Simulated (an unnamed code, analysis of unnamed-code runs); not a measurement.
# V_Si-V_C (Si site 2) axial in SiC (P6_3mc), charge +1, part 2 of 2

One charge state (+1) of a complex in SiC (P6_3mc), run in a cell of 96 host atoms with 1 Si and 1 C taken out.

unnamed code; plane-wave PAW DFT, PBE; relaxation and single points of a defect supercell at fixed charge in a uniform background.

So far: Starting point; Relaxation, PBE.

### Step 3. Levels and charges at this geometry

Level of this step: plane-wave PAW DFT, PBE; single point of a charged defect supercell on the structure relaxed with PBE (unnamed code).

This run also reports how far each state near the gap is spread, and the spin density at the nuclei.

File qp1_M1.point/input.yaml:

```yaml
crystal:
  checkpoint: "../qp1_M1.relax_smeared.run"
  host: checkpoint
total_charge: 1
basis:
  ecutwfc: 420
  xc_grid: 2
hamiltonian:
  xc: pbe
kpoints:
  mp_grid: { grid: [1, 1, 1] }
magnetization:
  spin_polarized: true
  initial_magnetization: 1
  spin_locking: { lock_magnetization: hard }
scf:
  occupations: { method: fermi_dirac, width: 0.01 }
  max_iter: 60
output:
  forces: true
  eigenvalues: true
  charged_corrections:
    epsilon: [7.02, 7.02, 7.32]
    static_epsilon: [10.34, 10.34, 11.03]
    defect_position: [0.666667, 0.5, 0.843928]
  eigenstates: { localisation: true }
  populations: true
  efg: {}
  band_densities: [{ bands: [v1, v1] }, { bands: [c1, c1] }]
  write_density: true
  write_potential: true
  volumetric_format: npy
checkpoint:
  read: "../qp1_M1.relax_smeared.run"
  write: "../qp1_M1.point.run"
  compress: false
  write_wavefunctions: false
  write_every: 100000
```

Command:

```sh
dft run input.yaml --threads 4 --pin off --max-ram 14131MiB --backend cpu --events-out ev --progress --plain --runs-dir out
```

Numbers of over 12 decimals in the logs are rounded to 6 here.

Output:

```text
[...]
crystal.checkpoint: the structure is that of <dir>, a `relax` run, at its step 6: its result, under pbe at a charge of 1 e; 94 atoms read, 0 with a starting moment; crystal.structure_sha256 for this input is
[...]
Crystal: 94 atoms, lattice volume = 1007.781 Å³
Basis set: ecut = 420 eV, 19671 PW (Γ), exchange–correlation on 144×144×144 points (8 copies of the dense FFT grid, shifted against one another)
Bands: 282, of which v1, the nominal top of the filled ones, is band 188 counted from 1 (187 counted from 0)
Symmetry: 1 space group operations
[...]
k-points: 1
[...]
Stability of the state it starts from, as read at its close in the collinear treatment: not read negative (Ritz values of 1 − χ₀K, real part plus size of imaginary part, from 1.1 to 1.9, by its mixing steps under no symmetry); [...]
Starting moments: Σ|m| = 1 μB on 94 of 94 sites; this step starts from the density that it was given
[...]
SCF iter   1: F=—  HF=-41698.265761 eV  |F-HF|=—  |Δ(HF+E_count)|=         —  Δρ=3.54e-7 (↑3.54e-7 ↓2.62e-7)  dr2=2.68e-9  dr2_m=3.74e-10  M=1.000 μB ∫|m|=2.317 μB  β_m=0.30  ethr=2.25e-12  ⟨swp⟩=5.0  Hψ=1320  notcnv=0
[...]
SCF iter   2: F=-41698.265761 eV  HF=-41698.265761 eV  |F-HF|=5.97e-10  |Δ(HF+E_count)|=  2.91e-10  Δρ=2.31e-7 (↑2.31e-7 ↓2.02e-7)  dr2=8.55e-10  dr2_m=2.23e-10  M=1.000 μB ∫|m|=2.317 μB  ethr=1.00e-12  ⟨swp⟩=6.0  Hψ=2303  notcnv=0
SCF 1 converged in 2 iterations: F = -41698.265761 eV  dr2 = 8.55e-10
[...]
SCF converged after 2 iterations
[...]
Magnetization: 1.0000 μB (188.0000 up, 187.0000 down)
Absolute magnetization: 2.3227 μB (∫|ρ↑−ρ↓|, with the PAW one-centre terms)
[...]
Per-site moments (μB) at R_I (Å): [(-0.00030067, 0.780731), (0.000238874, 0.780246), (9.91565194424272e-5, 0.780647), [... 91 left out ...]
Free energy (F): -41698.265761 eV
[...]
Internal energy: -41698.265761 eV  (E = F + TS)
E sigma→0 (E₀):  -41698.265761 eV
Fermi energy:    9.592550 (↑ 9.611039, ↓ 9.421144) eV
[...]
--- Forces (eV/Å), atoms counted from 1 ---
  atom   1  Si     0.00006823     0.00150754    -0.00121061
  atom   2  Si    -0.00005583     0.00066540     0.00017130
  [... 21 atoms left out ...]
  atom  24  C     -0.00037490     0.00023056    -0.00001558
  [... 21 atoms left out ...]
  atom  46  C     -0.00124785    -0.00184006     0.00100111
  [... 12 atoms left out ...]
  atom  59  Si    -0.00823468     0.00448834    -0.00104892
  [... 5 atoms left out ...]
  atom  65  C     -0.00020254    -0.00075953    -0.00057957
  [... 15 atoms left out ...]
  atom  81  Si    -0.00059048    -0.00267203     0.00190602
  [... 1 atom left out ...]
  atom  83  Si     0.00102926     0.00726018     0.00177402
  [... 3 atoms left out ...]
  atom  87  C     -0.00097962    -0.00109544    -0.00102624
  [... 1 atom left out ...]
  atom  89  C     -0.00017217    -0.00098565     0.00013299
  [... 3 atoms left out ...]
  atom  93  C      0.00329919     0.00031162    -0.00098325
  atom  94  C      0.00244953    -0.00428444     0.00035906
  max |Σ_I F_I| component: 2.59e-5 eV/Å
--- PAW observables at the nuclei: V_zz in 10²¹ V/m², potentials from the cell's mean, atoms counted from 1 ---
  [... 46 lines on atoms farther from the defect left out ...]
  atom  24  C  V_zz =    +0.817877   η = 0.5501   by run symmetry: allowed
            electrostatic potential = -417.725341 V   contact ρ = 867.074326 e/Å³   contact ρ_s (e/Å³): all electrons -0.003393, valence -0.004268
  [... 42 lines on atoms farther from the defect left out ...]
  atom  46  C  V_zz =    +0.831446   η = 0.4718   by run symmetry: allowed
[...]
atom  59  Si V_zz =    +6.498560   η = 0.0269   by run symmetry: allowed
[...]
atom  65  C  V_zz =    +3.479636   η = 0.0807   by run symmetry: allowed
[...]
atom  81  Si V_zz =    +6.374312   η = 0.0401   by run symmetry: allowed
[...]
atom  83  Si V_zz =    +6.423504   η = 0.0282   by run symmetry: allowed
[...]
atom  87  C  V_zz =    +4.686548   η = 0.0572   by run symmetry: allowed
[...]
atom  89  C  V_zz =    +3.481149   η = 0.0807   by run symmetry: allowed
[...]
atom  93  C  V_zz =    +0.815998   η = 0.5519   by run symmetry: allowed
[...]
atom  94  C  V_zz =    +0.823219   η = 0.5047   by run symmetry: allowed
[...]
F Makov-Payne    = n/a  (the rows are of the electrons' constant alone; dft place-levels tells what screens the charge)
[...]
--- Band table (eV) ---
[...]
--- Löwdin populations: 94 sites ---
  site symbol       q [e]    m [muB]
     0     Si      2.9293    -0.0019
     1     Si      2.9293     0.0013
  [... 21 atoms left out ...]
    23      C      4.9496    -0.0022
  [... 21 atoms left out ...]
    45      C      4.9506     0.0034
  [... 12 atoms left out ...]
    58     Si      3.1369     0.0003
  [... 5 atoms left out ...]
    64      C      4.7881     0.6313
  [... 15 atoms left out ...]
    80     Si      3.1406     0.0081
  [... 1 atom left out ...]
    82     Si      3.1394     0.0002
  [... 3 atoms left out ...]
    86      C      4.7582    -0.4769
  [... 1 atom left out ...]
    88      C      4.7881     0.6311
  [... 3 atoms left out ...]
    92      C      4.9497    -0.0022
    93      C      4.9504     0.0049
  spilling = 0.009772 (of n_electrons = 375.000000)
--- Band densities, each state counted as filled ---
  window                                       electrons  max residual (eV)  cut levels
  bands: [v1, v1]                    1.000000 + 1.000000             1.1e-5           0
  bands: [c1, c1]                    1.000000 + 1.000000             1.2e-5           0
```

The job ended after 22 s (4 threads of Arm Neoverse V2, shared host; peak memory 1.7 GiB).

States next to the filling edge at the first k-point, on the run's own zero (eigenstates.tsv). The participation number counts the atoms that a state is spread over, of 94; bands count from 0.

| spin | band | energy (eV) | occupation | participation | largest share on | share |
| --- | --- | --- | --- | --- | --- | --- |
| down | 181 | 8.370 | 1.00 | 46.1 | C88 | 0.05 |
| down | 182 | 8.377 | 1.00 | 46.1 | C40 | 0.05 |
| down | 183 | 8.712 | 1.00 | 12.2 | C87 | 0.27 |
| down | 184 | 8.895 | 1.00 | 52.0 | C67 | 0.04 |
| down | 185 | 8.921 | 1.00 | 56.8 | C92 | 0.04 |
| down | 186 | 8.976 | 1.00 | 68.4 | C45 | 0.02 |
| down | 187 | 9.866 | 0.00 | 8.8 | C65 | 0.21 |
| down | 188 | 10.322 | 0.00 | 6.0 | C65 | 0.28 |
| down | 189 | 11.145 | 0.00 | 20.7 | Si59 | 0.15 |
| down | 190 | 11.152 | 0.00 | 20.0 | Si81 | 0.15 |
| down | 191 | 11.358 | 0.00 | 70.7 | Si4 | 0.02 |
| up | 182 | 8.350 | 1.00 | 47.5 | C18 | 0.05 |
| up | 183 | 8.605 | 1.00 | 21.4 | C65 | 0.13 |
| up | 184 | 8.822 | 1.00 | 45.2 | C89 | 0.05 |
| up | 185 | 8.886 | 1.00 | 51.0 | C20 | 0.03 |
| up | 186 | 8.959 | 1.00 | 69.9 | C13 | 0.02 |
| up | 187 | 9.319 | 1.00 | 9.2 | C65 | 0.22 |
| up | 188 | 9.903 | 0.00 | 4.2 | C87 | 0.48 |
| up | 189 | 11.123 | 0.00 | 18.2 | Si59 | 0.15 |
| up | 190 | 11.151 | 0.00 | 19.7 | Si81 | 0.16 |
| up | 191 | 11.354 | 0.00 | 71.1 | Si4 | 0.02 |
| up | 192 | 11.487 | 0.00 | 36.7 | Si59 | 0.09 |

Under PBE at the zone centre alone, the highest filled state is spin up, spread over 9 of 94 atoms, and the lowest empty one, 0.55 eV above it, is spin down, spread over 9 of 94 atoms.

Löwdin populations of the atoms near the centre, and their excess over far atoms of the same element, which can also hold differences between inequivalent host sites (the log counts sites from 0):

| atom | distance from the centre (Å) | electrons | excess |
| --- | --- | --- | --- |
| Si81 | 2.41 | 3.141 | 0.201 |
| Si83 | 2.42 | 3.139 | 0.200 |
| Si59 | 2.43 | 3.137 | 0.197 |
| C87 | 2.55 | 4.758 | -0.209 |
| C89 | 2.55 | 4.788 | -0.179 |
| C65 | 2.56 | 4.788 | -0.179 |
| C93 | 3.20 | 4.950 | -0.018 |
| C24 | 3.20 | 4.950 | -0.018 |

The largest moments in the atoms' spheres: C65 0.32, C89 0.32, C87 -0.23, C16 0.03, C64 0.03, C68 0.03 μB.

Spin density in the ac plane at fractional y = 0.500, through the centre, with atoms of Si and C within 0.45 Å of it.

Values in e/Å³, 13 rows by 16 columns, each cell a mean:
```
 0.00  0.00  0.00  0.00  0.00  0.00  0.00  0.00  0.00  0.00  0.00  0.00  0.00  0.00  0.00  0.00
 0.00  0.00  0.00  0.00  0.00  0.00  0.00  0.00  0.00  0.00  0.00  0.00  0.00  0.00  0.00  0.00
 0.00  0.00  0.00  0.00  0.00  0.00  0.00  0.00 -0.02 -0.01  0.00  0.00  0.00  0.00  0.00  0.00
 0.00  0.00  0.00  0.00  0.00  0.00 -0.04 -0.08 -0.24 -0.07 -0.01  0.01  0.01  0.00  0.00  0.00
 0.00  0.00  0.00  0.00  0.00 -0.01 -0.07 -0.17 -0.12 -0.05 -0.01  0.01  0.01  0.00  0.00  0.00
 0.00  0.00  0.00  0.00  0.00  0.00 -0.01 -0.02  0.00  0.00  0.00  0.00  0.00  0.00  0.00  0.00
 0.00  0.00  0.00  0.00  0.00 -0.01 -0.01  0.00  0.00  0.00  0.00  0.00  0.00  0.00  0.00  0.00
 0.00  0.00  0.00  0.00 -0.01 -0.02 -0.02  0.00  0.00  0.00  0.00  0.00  0.00  0.00  0.00  0.00
 0.00  0.00  0.00  0.00 -0.01  0.00  0.00  0.00  0.00  0.00  0.00  0.00  0.00  0.00  0.00  0.00
 0.00  0.00  0.00  0.00  0.00  0.00  0.00  0.00  0.00  0.00  0.00  0.00  0.00  0.00  0.00  0.00
 0.00  0.00  0.00  0.00  0.00  0.00  0.00  0.00  0.00  0.00  0.00  0.00  0.00  0.00  0.00  0.00
 0.00  0.00  0.00  0.00  0.00  0.00  0.00  0.00  0.00  0.00  0.00  0.00  0.00  0.00  0.00  0.00
 0.00  0.00  0.00  0.00  0.00  0.00  0.00  0.00  0.00  0.00  0.00  0.00  0.00  0.00  0.00  0.00
```
Columns run along a (10.7 Å), rows up along c (10.1 Å). Atoms in or near the plane, at fractional coordinates: Si at (0.00, 0.50), Si at (0.33, 0.25), Si at (0.17, 0.75), Si at (0.00, 0.00), C at (0.00, 0.19), C at (0.00, 0.69), C at (0.33, 0.44), C at (0.17, 0.94), Si at (0.50, 0.50), Si at (0.83, 0.25), Si at (0.50, 0.00), C at (0.50, 0.19), C at (0.49, 0.68), C at (0.83, 0.44).

Electrostatic potential energy in the ac plane at fractional y = 0.500, through the centre, with atoms of Si and C within 0.45 Å of it. With pseudopotentials it is smooth inside the atoms' cores, unlike the true potential.

Values in eV, 13 rows by 16 columns, each cell a mean:
```
-29  -4 -42 -25  10  12   7 -20 -29   2  13  13  12  12   7 -20
  8   8 -11  -3  11  12  12   9   8  12  14  14  13  13  12   9
 10   1 -30 -21   6  11  11  11  12  14  14  14  14  12  11  10
-30  -6 -41 -30   6  12   8 -22 -17  12  14  14  14  13  10 -16
-23   6   2   5  11  13   8 -26 -19  11  14  14  14  13  11 -12
-18   4  11  11  12  12   9 -10 -17   4  12  12  12  12   9 -11
-47  -5  11  11   3 -20  -2 -35 -47  -6  11  11   3 -21  -3 -35
 -6   8  12  12  -4 -42  -5  -2  -7   7  12  12  -4 -41  -5  -1
 11  11  12  11   3 -10   3  10  11  11  12  11   3 -10   3  10
 -3   9  11   8 -21 -51 -19   0  -4   9  11   9 -20 -51 -19   0
-43   6  12  11  -3 -21  -3 -26 -43   5  12  11  -2 -20  -3 -27
 -5   9  13  12  11   9   9   0  -6   9  13  12  11   9   9   0
-42  -3   6   8  10  11   4 -33 -43  -3  12  12  11  11   5 -31
```
Columns run along a (10.7 Å; values clipped at the 3rd and 97th percentile), rows up along c (10.1 Å). Atoms in or near the plane, at fractional coordinates: Si at (0.00, 0.50), Si at (0.33, 0.25), Si at (0.17, 0.75), Si at (0.00, 0.00), C at (0.00, 0.19), C at (0.00, 0.69), C at (0.33, 0.44), C at (0.17, 0.94), Si at (0.50, 0.50), Si at (0.83, 0.25), Si at (0.50, 0.00), C at (0.50, 0.19), C at (0.49, 0.68), C at (0.83, 0.44).

Valence density in the ac plane at fractional y = 0.500, through the centre, with atoms of Si and C within 0.45 Å of it. It is the smooth field of the valence electrons, not physical close to the nuclei.

Values in e/Å³, 13 rows by 16 columns, each cell a mean:
```
0.3 0.8 1.6 1.3 0.3 0.1 0.2 0.3 0.2 0.2 0.1 0.1 0.1 0.1 0.2 0.3
0.2 0.4 1.1 0.8 0.2 0.1 0.1 0.1 0.1 0.1 0.0 0.0 0.0 0.0 0.1 0.1
0.3 0.3 0.4 0.3 0.2 0.1 0.1 0.2 0.2 0.1 0.0 0.0 0.0 0.0 0.1 0.3
1.4 0.8 0.2 0.3 0.2 0.1 0.4 1.2 0.9 0.2 0.0 0.0 0.0 0.1 0.3 1.1
1.4 0.5 0.2 0.2 0.1 0.1 0.3 1.3 1.2 0.2 0.0 0.0 0.0 0.1 0.2 1.0
0.5 0.2 0.1 0.1 0.1 0.2 0.2 0.5 0.5 0.2 0.1 0.1 0.1 0.2 0.2 0.5
0.2 0.3 0.1 0.2 0.7 1.1 0.8 0.4 0.2 0.3 0.1 0.2 0.7 1.2 0.9 0.4
0.2 0.2 0.1 0.1 0.8 1.6 1.0 0.3 0.2 0.2 0.1 0.1 0.8 1.6 1.0 0.3
0.1 0.1 0.1 0.1 0.4 0.8 0.4 0.2 0.1 0.1 0.1 0.1 0.4 0.7 0.4 0.2
0.8 0.3 0.1 0.1 0.3 0.2 0.5 0.7 0.8 0.3 0.1 0.1 0.3 0.2 0.5 0.7
1.6 0.5 0.1 0.1 0.3 0.2 0.6 1.4 1.6 0.5 0.1 0.1 0.3 0.2 0.6 1.4
0.9 0.3 0.1 0.1 0.1 0.1 0.2 0.7 0.9 0.3 0.1 0.1 0.1 0.1 0.2 0.7
0.3 0.4 0.5 0.4 0.2 0.1 0.2 0.2 0.2 0.3 0.2 0.1 0.1 0.1 0.2 0.3
```
Columns run along a (10.7 Å), rows up along c (10.1 Å). Atoms in or near the plane, at fractional coordinates: Si at (0.00, 0.50), Si at (0.33, 0.25), Si at (0.17, 0.75), Si at (0.00, 0.00), C at (0.00, 0.19), C at (0.00, 0.69), C at (0.33, 0.44), C at (0.17, 0.94), Si at (0.50, 0.50), Si at (0.83, 0.25), Si at (0.50, 0.00), C at (0.50, 0.19), C at (0.49, 0.68), C at (0.83, 0.44).

From the caveats of place-levels on the PBE run of this state at the zone centre alone, each cut to its opening words:

- charge +1 (1 μB): it parts from the run at its places by a charge that spreads by about 2.1 Å along one vector (1.6 Å or more is wide), by its potential at epsilon [7.02, 7.02, [...]
- charge +1 (1 μB): its only k-point is the zone centre, where a defect's energies can be off by tenths of an eV or more

### Step 4. Outcome

| Quantity | Value |
| --- | --- |
| charge | +1 |
| total moment | 1.00 μB, locked in the input |
| energy gained in the first finished relaxation of this state as set up | 3.53 eV, from the randomly displaced start |
| largest displacement from the ideal sites | 0.18 Å |
| atoms nearest to the centre | Si 2.41, Si 2.42, Si 2.43, C 2.55, C 2.55, C 2.56 Å |
| correction by place-levels, image charge and alignment (PBE) | -0.17 eV |
| highest filled state at the first k-point | spin up, spread over 9 of 94 atoms |
| lowest empty state at the first k-point | 0.55 eV above it, spin down, spread over 9 of 94 atoms |

**Reading.** At charge +1 the cell relaxes by 3.53 eV from its start (a figure that depends in part on that start) in its first finished relaxation; after the last one (PBE) atoms stand up to 0.18 Å from the ideal sites; at the first k-point the highest filled state is spread over 9 of 94 atoms and the lowest empty one lies 0.55 eV above it. place-levels (PBE) holds charge +1 at 1 μB, and puts (+1/0) at 0.58 eV above the valence top, with a gap of 2.22 eV. The energy fell by 3.527 eV from the randomly displaced start; against the sites as typed, C89 ends farthest off, by 0.18 Å, once the mean shift is taken out. Against a neutral run at the same places, place-levels reads the difference in charge as wide (2.10 Å where it is widest against the cell, wide from 1.61 Å); the carrier so read can be that of either run. What this leaves open: sampling at the zone centre alone can move energies of charged and open-shell states by tenths of an eV or more in cells of this size; PBE makes the gap too small and tends to spread out bound carriers.

[Logs are printed without paths, hosts, clocks, repeated set-up lines and the standing remarks that a program may print on its own settings, such as how far it seeks lower states.]

[Hosts, paths, dates, database ids (printed as entryN), source tags and the programs' standing remarks are cut or masked in the printed files.]

[A defect's name tells the site on which it was built; relaxed atoms can leave that site.]

[For some hosts the program warned that the k-mesh of the response run may be too coarse for force constants and the static dielectric constant; such warnings are not shown here.]
